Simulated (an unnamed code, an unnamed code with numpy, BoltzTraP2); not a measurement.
**ZnCdSe2: deformation potentials from strained cells**

Wanted: volume and shear deformation potentials of ZnCdSe2, with elastic constants from the same runs. The cell was relaxed beforehand at this level; its volume lies 6.0 % under that of the starting entry.

Method: DFT PBEsol, scalar-relativistic, plane waves, PAW, in the unnamed code.

This is a report of a sequence of runs, with most program output left out.

**1. Set-up**

Symmetry: P3m1, No. 156, trigonal system. Conventional cell: a = 4.125 Å, b = 4.125 Å, c = 6.830 Å, α = 90.00°, β = 90.00°, γ = 120.00°. Zn has 4 Se at 2.44 to 2.49 Å nearest. Cd has 4 Se at 2.59 to 2.62 Å nearest. Nearest to Se lie 3 Zn at 2.49 Å and 1 Cd at 2.62 Å. Se has 1 Zn at 2.44 Å and 3 Cd at 2.59 Å nearest. Farther neighbours and most contacts between anions are not listed.

**2. Tight relaxation**

The runs that follow take small differences, which need a base closer to rest than an ordinary relaxation gives.

input.yaml

```yaml
crystal:
  lattice:
    - [4.1248590168, -2.818e-07, 0.0]
    - [-2.0624292643, 3.5722328365, 0.0]
    - [0.0, 0.0, 6.8299942149]
  atoms:
    - { symbol: Zn, position: [0.0, 0.0, 0.0011783398] }
    - { symbol: Cd, position: [0.6666666667, 0.3333333333, 0.4934456776] }
    - { symbol: Se, position: [0.6666666667, 0.3333333333, 0.1092564984] }
    - { symbol: Se, position: [0.0, 0.0, 0.6441194841] }
kpoints:
  mp_grid: { grid: [12, 12, 6] }
hamiltonian:
  xc: pbesol
scf:
  occupations: { method: fixed }
output:
  forces: true
  stress: true
  eigenvalues: true
relax:
  adjacent_minimum: "off"
  f_tol: 0.001
  max_steps: 60
  cell: { stress_tol: 0.01 }
```

Command:

```bash
$ dft run input.yaml --threads 2 --pin off --max-ram 5120MiB --backend cpu --events-out ev --progress --plain --runs-dir out
```

The job ended after 67 s (2 threads of AMD EPYC 7R43, shared host; peak memory 0.62 GiB; 2.2 min of CPU time).

Little changed from the start: no atom moved by 0.005 Å and no cell edge by 0.1 %.

This step gave:

- free energy: -22315.7562 eV
- pressure: 2.75e-4 GPa
- energy per atom: -5578.9390 eV
- volume per atom: 25.15 Å³
- VBM k: 0, 0, 0
- CBM k: 0, 0, 0
- gap on the ground-state mesh: 0.6560 eV
- direct gap on the ground-state mesh: 0.6560 eV

**3. Curvature at the band edges**

Central differences along 13 directions give the curvature at each extremum. Two step lengths are used, which the caption names.

input.yaml

```yaml
crystal:
  lattice:
    - [4.1235685875, -2.817e-07, 0.0]
    - [-2.0617840497, 3.5711152919, 0.0]
    - [0.0, 0.0, 6.8311577852]
  atoms:
    - { symbol: Zn, position: [0.0, 0.0, 0.0011641996] }
    - { symbol: Cd, position: [0.6666666667, 0.3333333333, 0.4933257001] }
    - { symbol: Se, position: [0.6666666667, 0.3333333333, 0.1093128349] }
    - { symbol: Se, position: [0.0, 0.0, 0.6441972654] }
kpoints:
  mp_grid: { grid: [12, 12, 6] }
hamiltonian:
  xc: pbesol
scf:
  occupations: { method: gaussian, width: 0.01 }
  n_extra_bands: 10
output:
  eigenvalues: true
  eigenstates:
    kpoints:
      - [0.0, 0.0, 0.0]
      - [0.005250291, -0.002625145, 0.0]
      - [0.0, 0.004546885, 0.0]
      - [0.0, 0.0, 0.0086977]
      - [0.003712516, 0.001358876, 0.0]
      - [0.003712516, -0.005071391, 0.0]
      - [0.003712516, -0.001856258, 0.006150203]
      - [0.003712516, -0.001856258, -0.006150203]
      [... 98 more points cut here ...]
checkpoint:
  read: start.run
  write: ck
  compress: false
  write_wavefunctions: false
  write_every: 100000
```

Elapsed: 29 s, on 2 threads; peak memory 0.62 GiB.

This step gave:

```
energy per atom                 : -5578.9391 eV
gap                             : 0.656 eV
least direct gap at the extrema : 0.656 eV
```

Principal masses from central differences at 0.008 and 0.03 1/Å; none where several bands meet, where no mass tensor could be fitted or where the gap at the point is too small for a parabola. Band extrema:

| band | point | k1 | k2 | k3 | valleys in the zone | degeneracy | E - E_VBM (eV) | direct gap there (eV) | m1 (m_e) | m2 (m_e) | m3 (m_e) | DOS mass of one valley (m_e) | conductivity mass (m_e) | non-parabolicity (1/eV) |
| --- | --- | --- | --- | --- | --- | --- | --- | --- | --- | --- | --- | --- | --- | --- |
| conduction | Γ | 0 | 0 | 0 | 1 | 1 | 0.656 | 0.656 | 0.0682 | 0.0682 | 0.0747 | 0.0703 | 0.0702 | 1.3 |
| valence | Γ | 0 | 0 | 0 | 1 | 2 | 0 | 0.656 | - | - | - | - | - | - |

The refined gap is 0.656 eV, within a few meV of the value on the ground-state mesh.

**4. Strained cell: uniform, +0.5 %**

Uniform scaling of the cell gives the volume potentials and the stiffness against it.

The cell differs from the one that the last finished run ended in (a 4.124 → 4.144 Å, b 4.124 → 4.144 Å, c 6.831 → 6.865 Å).

input.yaml

```yaml
crystal:
  lattice:
    - [4.1441864304, -2.832e-07, 0.0]
    - [-2.07209297, 3.5889708683, 0.0]
    - [0.0, 0.0, 6.8653135741]
  atoms:
    - { symbol: Zn, position: [0.0, 0.0, 0.0011641996] }
    - { symbol: Cd, position: [0.6666666667, 0.3333333333, 0.4933257001] }
    - { symbol: Se, position: [0.6666666667, 0.3333333333, 0.1093128349] }
    - { symbol: Se, position: [0.0, 0.0, 0.6441972654] }
kpoints:
  mp_grid: { grid: [6, 6, 4] }
hamiltonian:
  xc: pbesol
scf:
  occupations: { method: gaussian, width: 0.01 }
  n_extra_bands: 8
output:
  forces: true
  stress: true
  eigenvalues: true
  eigenstates: { kpoints: [[0.0, 0.0, 0.0], [0.0, 0.0, 0.0]] }
  write_potential: true
  volumetric_format: npy
relax:
  adjacent_minimum: "off"
  f_tol: 0.002
  max_steps: 30
```

It took 13 s on 2 threads; peak memory 0.47 GiB.

Hardly anything moved in the relaxation; the energy changed by under 0.2 meV an atom.

From the run's Fermi level; bands 1 to 32 are filled. Levels at the listed points:

```csv
k1,k2,k3,band 30 (eV),band 31 (eV),band 32 (eV),band 33 (eV),band 34 (eV),band 35 (eV)
0,0,0,-0.5673,-0.3094,-0.3094,0.3093,1.904,5.273
0,0,0,-0.5673,-0.3094,-0.3094,0.3093,1.904,5.273
```

The pressure is -0.81 GPa.

**5. Strained cell: uniform, -0.5 %**

The opposite sign, so that central differences cancel the even orders.

The cell differs from the one that the last finished run ended in (a 4.144 → 4.103 Å, b 4.144 → 4.103 Å, c 6.865 → 6.797 Å).

Changes to input.yaml since step 4:

```diff
@@ -2,5 +2,5 @@
   lattice:
-    - [4.1441864304, -2.832e-07, 0.0]
-    - [-2.07209297, 3.5889708683, 0.0]
-    - [0.0, 0.0, 6.8653135741]
+    - [4.1029507445, -2.803e-07, 0.0]
+    - [-2.0514751295, 3.5532597154, 0.0]
+    - [0.0, 0.0, 6.7970019963]
   atoms:
```

It took 13 s on 2 threads; peak memory 0.48 GiB.

Hardly anything moved in the relaxation; the energy changed by under 0.2 meV an atom.

From the run's Fermi level; bands 1 to 32 are filled. Levels at the listed points:

| k1 | k2 | k3 | band 30 (eV) | band 31 (eV) | band 32 (eV) | band 33 (eV) | band 34 (eV) | band 35 (eV) |
| --- | --- | --- | --- | --- | --- | --- | --- | --- |
| 0 | 0 | 0 | -0.6238 | -0.3456 | -0.3456 | 0.3455 | 1.902 | 5.211 |
| 0 | 0 | 0 | -0.6238 | -0.3456 | -0.3456 | 0.3455 | 1.902 | 5.211 |

The pressure is 0.89 GPa.

**6. Strained cell: along x, +0.5 %**

A stretch along x gives the potentials and stresses for that axis.

The cell differs from the one that the last finished run ended in (a 4.103 → 4.144 Å, b 4.103 → 4.129 Å, c 6.797 → 6.831 Å).

Changes to input.yaml since step 5:

```diff
@@ -2,5 +2,5 @@
   lattice:
-    - [4.1029507445, -2.803e-07, 0.0]
-    - [-2.0514751295, 3.5532597154, 0.0]
-    - [0.0, 0.0, 6.7970019963]
+    - [4.1441864304, -2.817e-07, 0.0]
+    - [-2.07209297, 3.5711152919, 0.0]
+    - [0.0, 0.0, 6.8311577852]
   atoms:
```

Wall time 26 s (2 threads); peak memory 0.52 GiB; 52 s of CPU time.

Relaxation path:

```
step  energy less that of the first step (eV)  largest force component (eV/Å)
   1                                   0.0000                          0.0372
   2                                  -0.0002                          0.0090
   3                                  -0.0002                          0.0016
```

Forces are held to the 2 operations that the run works with; a distortion that breaks them can't arise in this run.

Final coordinates:

```xyz
4
Lattice="4.1442 0.0000 0.0000 -2.0721 3.5711 0.0000 0.0000 0.0000 6.8312" Properties=species:S:1:pos:R:3 pbc="T T T"
Zn    0.0000   -0.0020    0.0082
Cd    2.0721    1.1909    3.3726
Se    2.0721    1.1853    0.7461
Se    0.0000    0.0065    4.3984
```

From the run's Fermi level; bands 1 to 32 are filled. Levels at the listed points:

```
k1  k2  k3  band 30 (eV)  band 31 (eV)  band 32 (eV)  band 33 (eV)  band 34 (eV)  band 35 (eV)
 0   0   0       -0.5827        -0.339       -0.3199        0.3199         1.884         5.217
 0   0   0       -0.5827        -0.339       -0.3199        0.3199         1.884         5.217
```

**7. Strained cell: along x, -0.5 %**

The cell differs from the one that the last finished run ended in (a 4.144 → 4.103 Å, b 4.129 → 4.118 Å, γ 120.1 → 119.9°).

Changes to input.yaml since step 6:

```diff
@@ -2,4 +2,4 @@
   lattice:
-    - [4.1441864304, -2.817e-07, 0.0]
-    - [-2.07209297, 3.5711152919, 0.0]
+    - [4.1029507445, -2.817e-07, 0.0]
+    - [-2.0514751295, 3.5711152919, 0.0]
     - [0.0, 0.0, 6.8311577852]
```

Run time: 33 s. Hardware: 2 threads; peak memory 0.53 GiB.

Relaxation path:

| step | energy less that of the first step (eV) | largest force component (eV/Å) |
| --- | --- | --- |
| 1 | 0.0000 | 0.0388 |
| 2 | -0.0002 | 0.0117 |
| 3 | -0.0003 | 0.0021 |
| 4 | -0.0003 | 0.0015 |

Forces are held to the 2 operations that the run works with; a distortion that breaks them can't arise in this run.

The relaxed structure:

```
Zn Cd Se
1.0
     4.10295    0.00000    0.00000
    -2.05148    3.57112    0.00000
     0.00000    0.00000    6.83116
Zn Cd Se
1 1 2
Cartesian
  0.0000 0.0020 0.0071
  2.0515 1.1895 3.3671
  2.0515 1.1959 0.7481
  0.0000 -0.0066 4.4030
```

From the run's Fermi level; bands 1 to 32 are filled. Levels at the listed points:

| k1 | k2 | k3 | band 30 (eV) | band 31 (eV) | band 32 (eV) | band 33 (eV) | band 34 (eV) | band 35 (eV) |
| --- | --- | --- | --- | --- | --- | --- | --- | --- |
| 0 | 0 | 0 | -0.6182 | -0.3446 | -0.3249 | 0.3249 | 1.913 | 5.213 |
| 0 | 0 | 0 | -0.6182 | -0.3446 | -0.3249 | 0.3249 | 1.913 | 5.213 |

**8. Strained cell: along z, +0.5 %**

A stretch along z gives the potentials and stresses for that axis.

The cell differs from the one that the last finished run ended in (a 4.103 → 4.124 Å, c 6.831 → 6.865 Å; other edges change by under 0.2 %).

Changes to input.yaml since step 7:

```diff
@@ -2,5 +2,5 @@
   lattice:
-    - [4.1029507445, -2.817e-07, 0.0]
-    - [-2.0514751295, 3.5711152919, 0.0]
-    - [0.0, 0.0, 6.8311577852]
+    - [4.1235685875, -2.817e-07, 0.0]
+    - [-2.0617840497, 3.5711152919, 0.0]
+    - [0.0, 0.0, 6.8653135741]
   atoms:
```

Elapsed: 24 s, on 2 threads; peak memory 0.48 GiB.

From the run's Fermi level; bands 1 to 32 are filled. Levels at the listed points:

| k1 | k2 | k3 | band 30 (eV) | band 31 (eV) | band 32 (eV) | band 33 (eV) | band 34 (eV) | band 35 (eV) |
| --- | --- | --- | --- | --- | --- | --- | --- | --- |
| 0 | 0 | 0 | -0.6029 | -0.3144 | -0.3144 | 0.3143 | 1.933 | 5.27 |
| 0 | 0 | 0 | -0.6029 | -0.3144 | -0.3144 | 0.3143 | 1.933 | 5.27 |

**9. Strained cell: along z, -0.5 %**

The cell differs from the one that the last finished run ended in (c 6.865 → 6.797 Å).

Changes to input.yaml since step 8:

```diff
@@ -4,3 +4,3 @@
     - [-2.0617840497, 3.5711152919, 0.0]
-    - [0.0, 0.0, 6.8653135741]
+    - [0.0, 0.0, 6.7970019963]
   atoms:
```

It took 21 s on 2 threads; peak memory 0.48 GiB; 42 s of CPU time.

From the run's Fermi level; bands 1 to 32 are filled. Levels at the listed points:

```csv
k1,k2,k3,band 30 (eV),band 31 (eV),band 32 (eV),band 33 (eV),band 34 (eV),band 35 (eV)
0,0,0,-0.5883,-0.3401,-0.3401,0.34,1.873,5.215
0,0,0,-0.5883,-0.3401,-0.3401,0.34,1.873,5.215
```

**10. Deformation potentials**

Levels of different cells share no zero. Differences between bands need none; single edges are taken against the potential at the nuclei and a deep semicore band.

This step: DFT PBEsol, scalar-relativistic, plane waves, PAW (unnamed code with numpy post-processing).

Numbers from this step:

```yaml
modulus_for_uniform_scaling_voigt: 56.6 GPa
conduction_volume_potential: -4.676 eV, from the deepest semicore band
valence_volume_potential: -2.263 eV, from the deepest semicore band
longitudinal_constants: 81.4, 81.4, 105.3 GPa, along x, y and z of the run's Cartesian frame, ions relaxed
effective_acoustic_potentials: 4.84, 2.7 eV, electrons and holes, as the scattering model takes them: the volume part, with a shear part where a uniaxial potential or b and d were obtained; below cubic symmetry the r.m.s. over the strain directions that were run, each counted once
bulk_modulus: 56.2 GPa
volume_deformation_potential_of_the_gap: -2.413 eV, dE_gap/dlnV
pressure_coefficient_of_the_gap: 37.7 meV/GPa
```

Central differences at +-0.005; hydro per unit volume strain; mean over a degenerate set; potential at the nuclei: smooth potential under a Gaussian of 0.2 Å, mean over atoms; neither reference gives absolute potentials. Deformation, by row:

```
strain        band  point  kx (Å⁻¹)  ky (Å⁻¹)  kz (Å⁻¹)  dE/d(strain), from the electrostatic potential at the nuclei (eV)  the same from the deepest semicore band (eV)  lowest branch less the mean (eV)  highest branch less the mean (eV)
 hydro  conduction      Γ         0         0         0                                                             -5.417                                        -4.676                                 -                                  -
 hydro     valence      Γ         0         0         0                                                             -3.004                                        -2.263                                 0                                  0
    xx  conduction      Γ         0         0         0                                                             -5.009                                        -4.322                                 -                                  -
    xx     valence      Γ         0         0         0                                                             -3.971                                        -3.285                            -1.938                              1.938
    zz  conduction      Γ         0         0         0                                                             -6.213                                        -5.315                                 -                                  -
    zz     valence      Γ         0         0         0                                                             -1.085                                        -0.187                                 0                                  0
```

One per cent more volume, by uniform scaling, moves the gap of 0.66 eV by -24 meV.

**11. What came out**

```yaml
modulus_for_uniform_scaling_voigt: 56.6 GPa
conduction_volume_potential: -4.676 eV, from the deepest semicore band
valence_volume_potential: -2.263 eV, from the deepest semicore band
longitudinal_constants: 81.4, 81.4, 105.3 GPa, along x, y and z of the run's Cartesian frame, ions relaxed
effective_acoustic_potentials: 4.84, 2.7 eV, electrons and holes, as the scattering model takes them: the volume part, with a shear part where a uniaxial potential or b and d were obtained; below cubic symmetry the r.m.s. over the strain directions that were run, each counted once
bulk_modulus: 56.2 GPa
volume_deformation_potential_of_the_gap: -2.413 eV, dE_gap/dlnV
pressure_coefficient_of_the_gap: 37.7 meV/GPa
```

**Reading.** The gap changes by -2.41 eV per unit of uniform volume strain, and by 38 meV per GPa of hydrostatic pressure. Uniform shrinking of the cell opens the gap. Pressure strains the axes unevenly, so the pressure coefficient follows from the strain along each axis and is not the volume potential over the bulk modulus. Differences between bands need no reference. Shifts of a single edge depend on the reference, and neither one used here is absolute. Spin–orbit coupling is left out, which can shift and split bands of the heavier elements. Below cubic symmetry pressure strains the axes unequally, so the pressure coefficient is built from the potentials along the axes and differs from −a/B.

[Launcher and loader lines and one remark on files are left out of these logs.]

[Logs are printed without paths, hosts, clocks, repeated set-up lines and the standing remarks that a program may print on its own settings, such as how far it seeks lower states.]

[Hosts, paths, dates, database ids (printed as entryN), source tags and the programs' standing remarks are cut or masked in the printed files.]
